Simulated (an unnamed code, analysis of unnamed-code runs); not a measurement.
# Be_Al in AlP (F-43m), charge 0, part 2 of 3

Wanted: the geometry of Be_Al at charge 0 in AlP (F-43m), and the states that it brings. We take a cell of 64 host atoms with 1 Al taken out and 1 Be put in.

unnamed code; plane-wave PAW DFT, PBE; relaxation and single points of a defect supercell.

So far: Starting point; Relaxing the atoms, PBE.

## 3. Single point

Level of this step: plane-wave PAW DFT, PBE; single point of a neutral defect supercell on the structure relaxed with PBE (unnamed code).

The relaxed structure is kept and the sampling changed to a 2×2×2 shifted mesh. This run also reports how far each state near the gap is spread, and the spin density at the nuclei.

The sampling is now a 2×2×2 shifted mesh.

Input file q0_M1.point/input.yaml:

```yaml
crystal:
  checkpoint: "../q0_M1.relax_smeared.run"
  host: checkpoint
basis:
  ecutwfc: 420
  xc_grid: 2
hamiltonian:
  xc: pbe
kpoints:
  mp_grid: { grid: [2, 2, 2], shift: [0.5, 0.5, 0.5] }
magnetization:
  spin_polarized: true
  initial_magnetization: 1
  spin_locking: { lock_magnetization: hard }
scf:
  occupations: { method: fermi_dirac, width: 0.01 }
  max_iter: 80
output:
  forces: true
  eigenvalues: true
  charged_corrections:
    epsilon: 8.12
    static_epsilon: 10.38
    defect_position: [0.5, 0.5, 0.5]
  eigenstates: { localisation: true }
  populations: true
  efg: {}
  band_densities: [{ bands: [v1, v1] }, { bands: [c1, c1] }]
  write_density: true
  write_potential: true
  volumetric_format: npy
checkpoint:
  read: "../q0_M1.relax_smeared.run"
  write: "../q0_M1.point.run"
  compress: false
  write_wavefunctions: false
  write_every: 100000
```

On the command line:

```sh
dft run input.yaml --threads 4 --pin off --max-ram 8478MiB --backend cpu --events-out ev --progress --plain --runs-dir out
```

Numbers of over 12 decimals in the logs are rounded to 6 here.

The log of the run:

```text
[...]
Warning: the atoms were moved onto the symmetric positions of the space group found under crystal.symmetry.tolerance 1.0e-5 (fractional; [...]
Warning: checkpoint.read: the run can stay near the saved state's solution: 59 site(s) moved relative to the saved geometry (max |Δs| = 6.202e-6 fractional); [...]
crystal.checkpoint: the structure is that of <dir>, a `relax` run, at its step 14: its result, under pbe at a charge of 0 e; 64 atoms read, 0 with a starting moment; crystal.structure_sha256 for this input is
[...]
Crystal: 64 atoms, lattice volume = 1336.253 Å³
Basis set: ecut = 420 eV, 26001 PW (Γ), exchange–correlation on 150×150×150 points (8 copies of the dense FFT grid, shifted against one another)
Bands: 192, of which v1, the nominal top of the filled ones, is band 128 counted from 1 (127 counted from 0)
Symmetry: 2 space group operations
[...]
k-points: 3 of 8 (time reversal used)
[...]
Starting moments: Σ|m| = 1 μB on 64 of 64 sites; this step starts from the density that it was given
[...]
iter 1 solved again at ethr=3.36e-5 eV; its pass at ethr=3.10e-3 eV (dr2=8.57e-2 eV) is discarded
SCF iter   1: F=—  HF=-40975.731444 eV  |F-HF|=—  |Δ(HF+E_count)|=         —  Δρ=9.86e-4 (↑9.00e-4 ↓9.86e-4)  dr2=8.61e-2  dr2_m=6.49e-4  M=1.000 μB ∫|m|=1.042 μB  β_m=0.30  ethr=3.36e-5  ⟨swp⟩=8.7  Hψ=9541  notcnv=0  defer=6
[...]
spin=Collinear: Resta preconditioning applied to the charge; magnetization (m = ρ↑ − ρ↓) channel mixes plain (no charge-response kernel on spin).
SCF iter   2: F=—  HF=-40975.717232 eV  |F-HF|=—  |Δ(HF+E_count)|=   1.42e-2  Δρ=6.94e-4 (↑6.22e-4 ↓6.94e-4)  dr2=4.00e-2  dr2_m=3.50e-4  M=1.000 μB ∫|m|=1.043 μB  β_m=0.62  ethr=3.36e-5  ⟨swp⟩=2.0  Hψ=1163  notcnv=0
[...]
SCF iter   8: F=-40975.709951 eV  HF=-40975.709951 eV  |F-HF|=2.91e-11  |Δ(HF+E_count)|=   3.13e-8  Δρ=1.97e-7 (↑1.95e-7 ↓1.97e-7)  dr2=3.78e-9  dr2_m=4.41e-11  M=1.000 μB ∫|m|=1.034 μB  ethr=3.92e-11  ⟨swp⟩=15.5  Hψ=8838  notcnv=0
SCF 1 converged in 8 iterations: F = -40975.709951 eV  dr2 = 3.78e-9
[...]
SCF converged after 8 iterations
Stability checked in part: among states of this total moment the steps that led to this state did not find it unstable. No probe was made; neither looks for a lower state of another moment (fixed_total_moment; see scf.lower_state_search)
Magnetization: 1.0000 μB (128.0000 up, 127.0000 down)
Absolute magnetization: 1.0350 μB (∫|ρ↑−ρ↓|, with the PAW one-centre terms)
[...]
Per-site moments (μB) at R_I (Å): [(0.00183544, 0.983112), (0.00150306, 0.982489), (0.00150191, 0.982451), [... 61 left out ...]
Free energy (F): -40975.709951 eV
[...]
Internal energy: -40975.702202 eV  (E = F + TS)
E sigma→0 (E₀):  -40975.706076 eV
Entropy (-TS):   -0.007748 eV (-0.121 meV/atom)
Fermi energy:    4.640524 (↑ 5.730156, ↓ 4.640524) eV
[...]
--- Forces (eV/Å), atoms counted from 1 ---
  atom   1  Al    -0.01856143    -0.01883708     0.01883708
  atom   2  Al    -0.01477465    -0.02555269     0.02555269
  [... 5 atoms left out ...]
  atom   8  P      0.06272556     0.06281696    -0.06281696
  [... 3 atoms left out ...]
  atom  12  Al    -0.03755036    -0.01728115     0.03739902
  [... 14 atoms left out ...]
  atom  27  Al    -0.03881432    -0.00468653     0.02940042
  [... 3 atoms left out ...]
  atom  31  P      0.05966903    -0.00031660     0.00031660
  [... 2 atoms left out ...]
  atom  34  Al    -0.01711318    -0.03775699     0.03775699
  [... 7 atoms left out ...]
  atom  42  Al    -0.02965846    -0.00425193     0.03915451
  [... 1 atom left out ...]
  atom  44  Al    -0.00471863    -0.02905017     0.03969630
  [... 1 atom left out ...]
  atom  46  P     -0.00004785     0.00039855    -0.05885749
  [... 6 atoms left out ...]
  atom  53  P     -0.00004785     0.05885749    -0.00039855
  [... 3 atoms left out ...]
  atom  57  Be    -0.04006841    -0.03834037     0.03834037
  [... 7 atoms left out ...]
  max |Σ_I F_I| component: 5.42e-6 eV/Å
--- PAW observables at the nuclei: V_zz in 10²¹ V/m², potentials from the cell's mean, atoms counted from 1 ---
  [... 14 lines on atoms farther from the defect left out ...]
  atom   8  P  V_zz =    -0.285244   η = 0.0089   by run symmetry: allowed
            electrostatic potential = -1493.007369 V   contact ρ = 16018.377079 e/Å³   contact ρ_s (e/Å³): all electrons +0.060278, valence +0.041321
  [... 6 lines on atoms farther from the defect left out ...]
  atom  12  Al V_zz =    -0.695829   η = 0.7611   by run symmetry: allowed
[...]
atom  27  Al V_zz =    -0.735366   η = 0.3662   by run symmetry: allowed
[...]
atom  31  P  V_zz =    -1.724498   η = 0.5205   by run symmetry: allowed
[...]
atom  34  Al V_zz =    -0.695633   η = 0.7610   by run symmetry: allowed
[...]
atom  42  Al V_zz =    -0.735791   η = 0.3649   by run symmetry: allowed
[...]
atom  44  Al V_zz =    -0.734855   η = 0.3677   by run symmetry: allowed
[...]
atom  46  P  V_zz =    -1.729529   η = 0.5174   by run symmetry: allowed
[...]
atom  53  P  V_zz =    -1.729529   η = 0.5174   by run symmetry: allowed
[...]
atom  57  Be V_zz =    +0.088720   η = 0.0089   by run symmetry: allowed
[...]
--- Band table (eV; the first three rows and the last of 6) ---
[...]
[... further k-points left out ...]
--- Löwdin populations: 64 sites ---
  site symbol       q [e]    m [muB]
     0     Al      2.6059     0.0007
     1     Al      2.6076    -0.0002
  [... 5 atoms left out ...]
     7      P      5.5233     0.0742
  [... 3 atoms left out ...]
    11     Al      2.6126    -0.0010
  [... 14 atoms left out ...]
    26     Al      2.6117    -0.0004
  [... 3 atoms left out ...]
    30      P      5.5442     0.0481
  [... 2 atoms left out ...]
    33     Al      2.6126    -0.0010
  [... 7 atoms left out ...]
    41     Al      2.6117    -0.0004
  [... 1 atom left out ...]
    43     Al      2.6117    -0.0004
  [... 1 atom left out ...]
    45      P      5.5443     0.0480
  [... 6 atoms left out ...]
    52      P      5.5443     0.0480
  [... 3 atoms left out ...]
    56     Be      0.6203    -0.0010
  [... 7 atoms left out ...]
  spilling = 0.008486 (of n_electrons = 255.000000)
--- Band densities, each state counted as filled ---
  window                                       electrons  max residual (eV)  cut levels
  bands: [v1, v1]                    1.000000 + 1.000000             7.7e-8           2
  bands: [c1, c1]                    1.000000 + 1.000000             1.4e-4           2
```

The job ended after 75 s (4 threads of Intel Xeon Platinum 8488C (Sapphire Rapids), shared host; peak memory 4.9 GiB).

The column dr2 measures how far the density is from self-consistency, as an energy; F and HF (Harris–Foulkes) agree once it is small.

Under PBE at a 2×2×2 shifted mesh the largest force component on this structure is 0.06 eV/Å.

States next to the filling edge at the first k-point, on the run's own zero (eigenstates.tsv). The participation number counts the atoms that a state is spread over, of 64; bands count from 0.

| spin | band | energy (eV) | occupation | participation | largest share on | share |
| --- | --- | --- | --- | --- | --- | --- |
| down | 122 | 4.153 | 1.00 | 22.5 | P8 | 0.15 |
| down | 123 | 4.306 | 1.00 | 44.2 | P16 | 0.04 |
| down | 124 | 4.342 | 1.00 | 41.9 | P8 | 0.05 |
| down | 125 | 4.342 | 1.00 | 41.9 | P31 | 0.06 |
| down | 126 | 4.629 | 0.76 | 47.1 | P46 | 0.05 |
| down | 127 | 4.629 | 0.76 | 47.0 | P31 | 0.05 |
| down | 128 | 6.841 | 0.00 | 60.6 | Al10 | 0.02 |
| down | 129 | 6.841 | 0.00 | 60.6 | Al35 | 0.02 |
| down | 130 | 6.846 | 0.00 | 60.4 | Al1 | 0.02 |
| down | 131 | 7.511 | 0.00 | 61.1 | Al33 | 0.02 |
| down | 132 | 7.511 | 0.00 | 61.1 | Al9 | 0.02 |
| up | 122 | 4.101 | 1.00 | 24.0 | P8 | 0.14 |
| up | 123 | 4.290 | 1.00 | 44.2 | P16 | 0.04 |
| up | 124 | 4.323 | 1.00 | 42.2 | P46 | 0.05 |
| up | 125 | 4.323 | 1.00 | 42.2 | P31 | 0.06 |
| up | 126 | 4.610 | 1.00 | 47.4 | P46 | 0.04 |
| up | 127 | 4.610 | 1.00 | 47.4 | P31 | 0.05 |
| up | 128 | 6.835 | 0.00 | 60.6 | Al10 | 0.02 |
| up | 129 | 6.835 | 0.00 | 60.6 | Al35 | 0.02 |
| up | 130 | 6.840 | 0.00 | 60.4 | Al1 | 0.02 |
| up | 131 | 7.504 | 0.00 | 61.1 | Al33 | 0.02 |
| up | 132 | 7.504 | 0.00 | 61.1 | Al9 | 0.02 |

Löwdin populations of the atoms near the centre, and their excess over far atoms of the same element, which can also hold differences between inequivalent host sites (the log counts sites from 0):

```csv
atom,distance from the centre (Å),electrons,excess
Be57,0.03,0.620,-
P46,2.23,5.544,0.216
P31,2.24,5.544,0.216
P53,2.24,5.544,0.216
P8,2.24,5.523,0.195
Al12,3.83,2.613,0.006
Al42,3.83,2.612,0.005
Al34,3.83,2.613,0.006
```

The atoms' spheres hold 0.57 of the 1 μB, none over 0.04 μB.

Contact couplings A = (2/3) μ0 ge μB gN μN ρs / (2S h), for each element's most abundant magnetic isotope:

```csv
atom,isotope,distance from the centre (Å),contact spin density (e/Å³),A (MHz)
P8,31P,2.24,0.0603,16.2
P31,31P,2.24,0.0235,6.3
P46,31P,2.23,0.0234,6.3
P53,31P,2.24,0.0234,6.3
Al12,27Al,3.83,-0.0316,-5.5
Al19,27Al,3.84,-0.0316,-5.5
Al34,27Al,3.83,-0.0316,-5.5
Al27,27Al,3.84,-0.0277,-4.8
Al28,27Al,3.85,-0.0277,-4.8
Al42,27Al,3.83,-0.0277,-4.8
```

Spin density in the ac plane at fractional y = 0.500, through the centre, with atoms of Al and Be within 0.45 Å of it.

Values in units of 1e-3 e/Å³, 13 rows by 16 columns, each cell a mean:
```
 0.0  0.2  0.1  0.0  0.0  0.1  0.5  0.3  0.0  0.2  0.1  0.0  0.0  0.1  0.6  0.5
 0.0  0.5  0.5  0.1  0.0  0.4  0.8  0.3  0.0  0.7  0.6  0.2  0.1  0.3  0.7  0.4
 0.0  0.2  0.3  0.1  0.0  0.1  0.1  0.0  0.0  0.2  0.2  0.1  0.1  0.3  0.1  0.0
 0.0  0.1  0.4  0.2  0.0  0.3  0.1  0.0 -0.1  0.2  0.9  0.6  0.0  0.2  0.1  0.0
 0.0  0.4  1.0  0.4  0.1  1.3  1.2  0.4  0.1  0.7  1.9  1.3  0.0  0.6  0.5  0.1
 0.0  0.2  0.3  0.0  0.1  0.7  1.1  0.8  1.1  1.0  0.5  0.1  0.0  0.4  0.5  0.2
 0.0  0.0  0.0  0.0 -0.1  0.1  0.9  1.5  0.8  0.8  0.1 -0.1  0.0  0.0  0.1  0.1
 0.0  0.4  0.3  0.0  0.0  0.9  3.5  2.7  0.4  1.3  0.9  0.1  0.0  0.3  0.9  0.5
 0.0  0.4  0.6  0.2  0.1  0.6  1.2  0.6  0.1  1.1  1.3  0.4  0.0  0.3  0.4  0.1
 0.0  0.0  0.1  0.0  0.0  0.1  0.0  0.0  0.0  0.0  0.1  0.0  0.0  0.1  0.0  0.0
 0.0  0.3  1.1  0.8  0.0  0.4  0.2  0.0  0.0  0.3  0.8  0.5  0.0  0.4  0.2  0.0
 0.0  0.3  0.7  0.3  0.0  0.5  0.6  0.1  0.0  0.4  0.7  0.3  0.0  0.5  0.5  0.2
 0.0  0.1  0.0  0.0  0.0  0.1  0.1  0.0  0.0  0.1  0.0  0.0  0.0  0.1  0.1  0.0
```
Columns run along a (11.0 Å), rows up along c (11.0 Å). Atoms in or near the plane, at fractional coordinates: Al at (0.00, 0.00), Al at (0.25, 0.25), Al at (0.00, 0.50), Al at (0.25, 0.75), Al at (0.50, 0.00), Al at (0.75, 0.25), Be at (0.50, 0.50), Al at (0.75, 0.75).

Valence density in the ac plane at fractional y = 0.500, through the centre, with atoms of Al and Be within 0.45 Å of it. It is the smooth field of the valence electrons, not physical close to the nuclei.

Ten even steps from '_' (0.02 e/Å³) to '@' (0.23 e/Å³), each cell a mean:
```
::==##**==..________..==**##++::--**##++::..______..::++##**--
**%%@@##++--........--++##@@%%**##@@%%**==::......::==**%%@@##
++**######++==----==**######**++**######**++------++**######**
::--==**##%%##**##%%%%%%**==--::::--++##%%%%##**##%%%%##++--::
__..::==**%%%%++++%%@@##==::..____..--++%%@@**++**%%##++--..__
____..::++##++::::==##**--..________::==##**--::--****==::____
____..--++%%**--::++%%**--..______..::++####--::==####==::____
....--++##@@%%##**%%@@%%++--::....::==##@@@@##**##@@%%**--::..
--==++########****##%%%%%%**==----++##%%@@%%******######**==--
**##%%%%**++--::::--++##%%%%##**##%%@@%%**==--::::==++##%%%%##
++##@@##++::..____..--++##@@@@%%%%@@%%**==::..__....--**%%%%++
::--##**--..________..--**%%##--++%%##++::..________::++##++::
::==##**==..________::==**%%%%++**@@##++--..______..::++##**--
**%%@@##++--::....::==**%%@@%%%%%%@@%%##++--......::==**%%@@##
++**######**==--==++##%%%%##**++++##%%%%##++==--==++**######**
::--==**##%%%%####%%@@@@##++--::::==**%%@@@@%%####%%%%##++--::
__..::==**%%%%++==##@@##++::..____..--**%%@@**==**@@%%++--..__
____..::++##++::::--##**--..________::==##**::::--**##==::____
____..--++%%**----++%%**--..______..::==####==--==####==::____
....--==##%%%%####%%@@##++--......::==**%%@@%%**##%%##++--::..
--==++######**++++**####**++==----++**######**++++**####**==--
**##%%%%**==--::::--==**##%%######%%%%##++==::::::--++##%%%%##
++##@@##++::..____..::==##%%##++++%%%%**--..______..--**%%%%++
::--##**--..________..--**##--::::++##++::..________::++##++::
```
Columns run along a (11.0 Å), rows up along c (11.0 Å). Atoms in or near the plane, at fractional coordinates: Al at (0.00, 0.00), Al at (0.25, 0.25), Al at (0.00, 0.50), Al at (0.25, 0.75), Al at (0.50, 0.00), Al at (0.75, 0.25), Be at (0.50, 0.50), Al at (0.75, 0.75).

Electrostatic potential energy in the ac plane at fractional y = 0.500, through the centre, with atoms of Al and Be within 0.45 Å of it. With pseudopotentials it is smooth inside the atoms' cores, unlike the true potential.

Ten even steps from '0' (-13 eV) to '9' (10 eV), each cell a mean:
```
3126899999987213204899999998502
1368999999998631247899999998742
7788899999988877788899999998887
9999887656889999999887656788999
9999862111589999999873111478999
9999830451279999999850352168999
9999840341279999999851242168999
9999863112689999999874212578999
8999887777888999999888777888998
5678899999998887788899999998875
1147999999998741258999999998621
5216899999998500017999999998404
3126899999998610037999999998512
1368999999998864578999999998742
7788899888888998898889888998887
9999886546788999999887545788999
9999851111479999999862111378999
9999830451279999999850353068999
9999840230379999999861131168999
9999874223689999999875223588999
8998888778889998899888777888998
5678899999998765578899999998875
1147899999997411126899999998620
5216899999986115404899999998404
```
Columns run along a (11.0 Å; values clipped at the 3rd and 97th percentile), rows up along c (11.0 Å). Atoms in or near the plane, at fractional coordinates: Al at (0.00, 0.00), Al at (0.25, 0.25), Al at (0.00, 0.50), Al at (0.25, 0.75), Al at (0.50, 0.00), Al at (0.75, 0.25), Be at (0.50, 0.50), Al at (0.75, 0.75).

[end of part 2 of 3]

[Logs are printed without paths, hosts, clocks, repeated set-up lines and the standing remarks that a program may print on its own settings, such as how far it seeks lower states.]

[Hosts, paths, dates, database ids (printed as entryN), source tags and the programs' standing remarks are cut or masked in the printed files.]

[A defect's name tells the site on which it was built; relaxed atoms can leave that site.]

[For some hosts the program warned that the k-mesh of the response run may be too coarse for force constants and the static dielectric constant; such warnings are not shown here.]
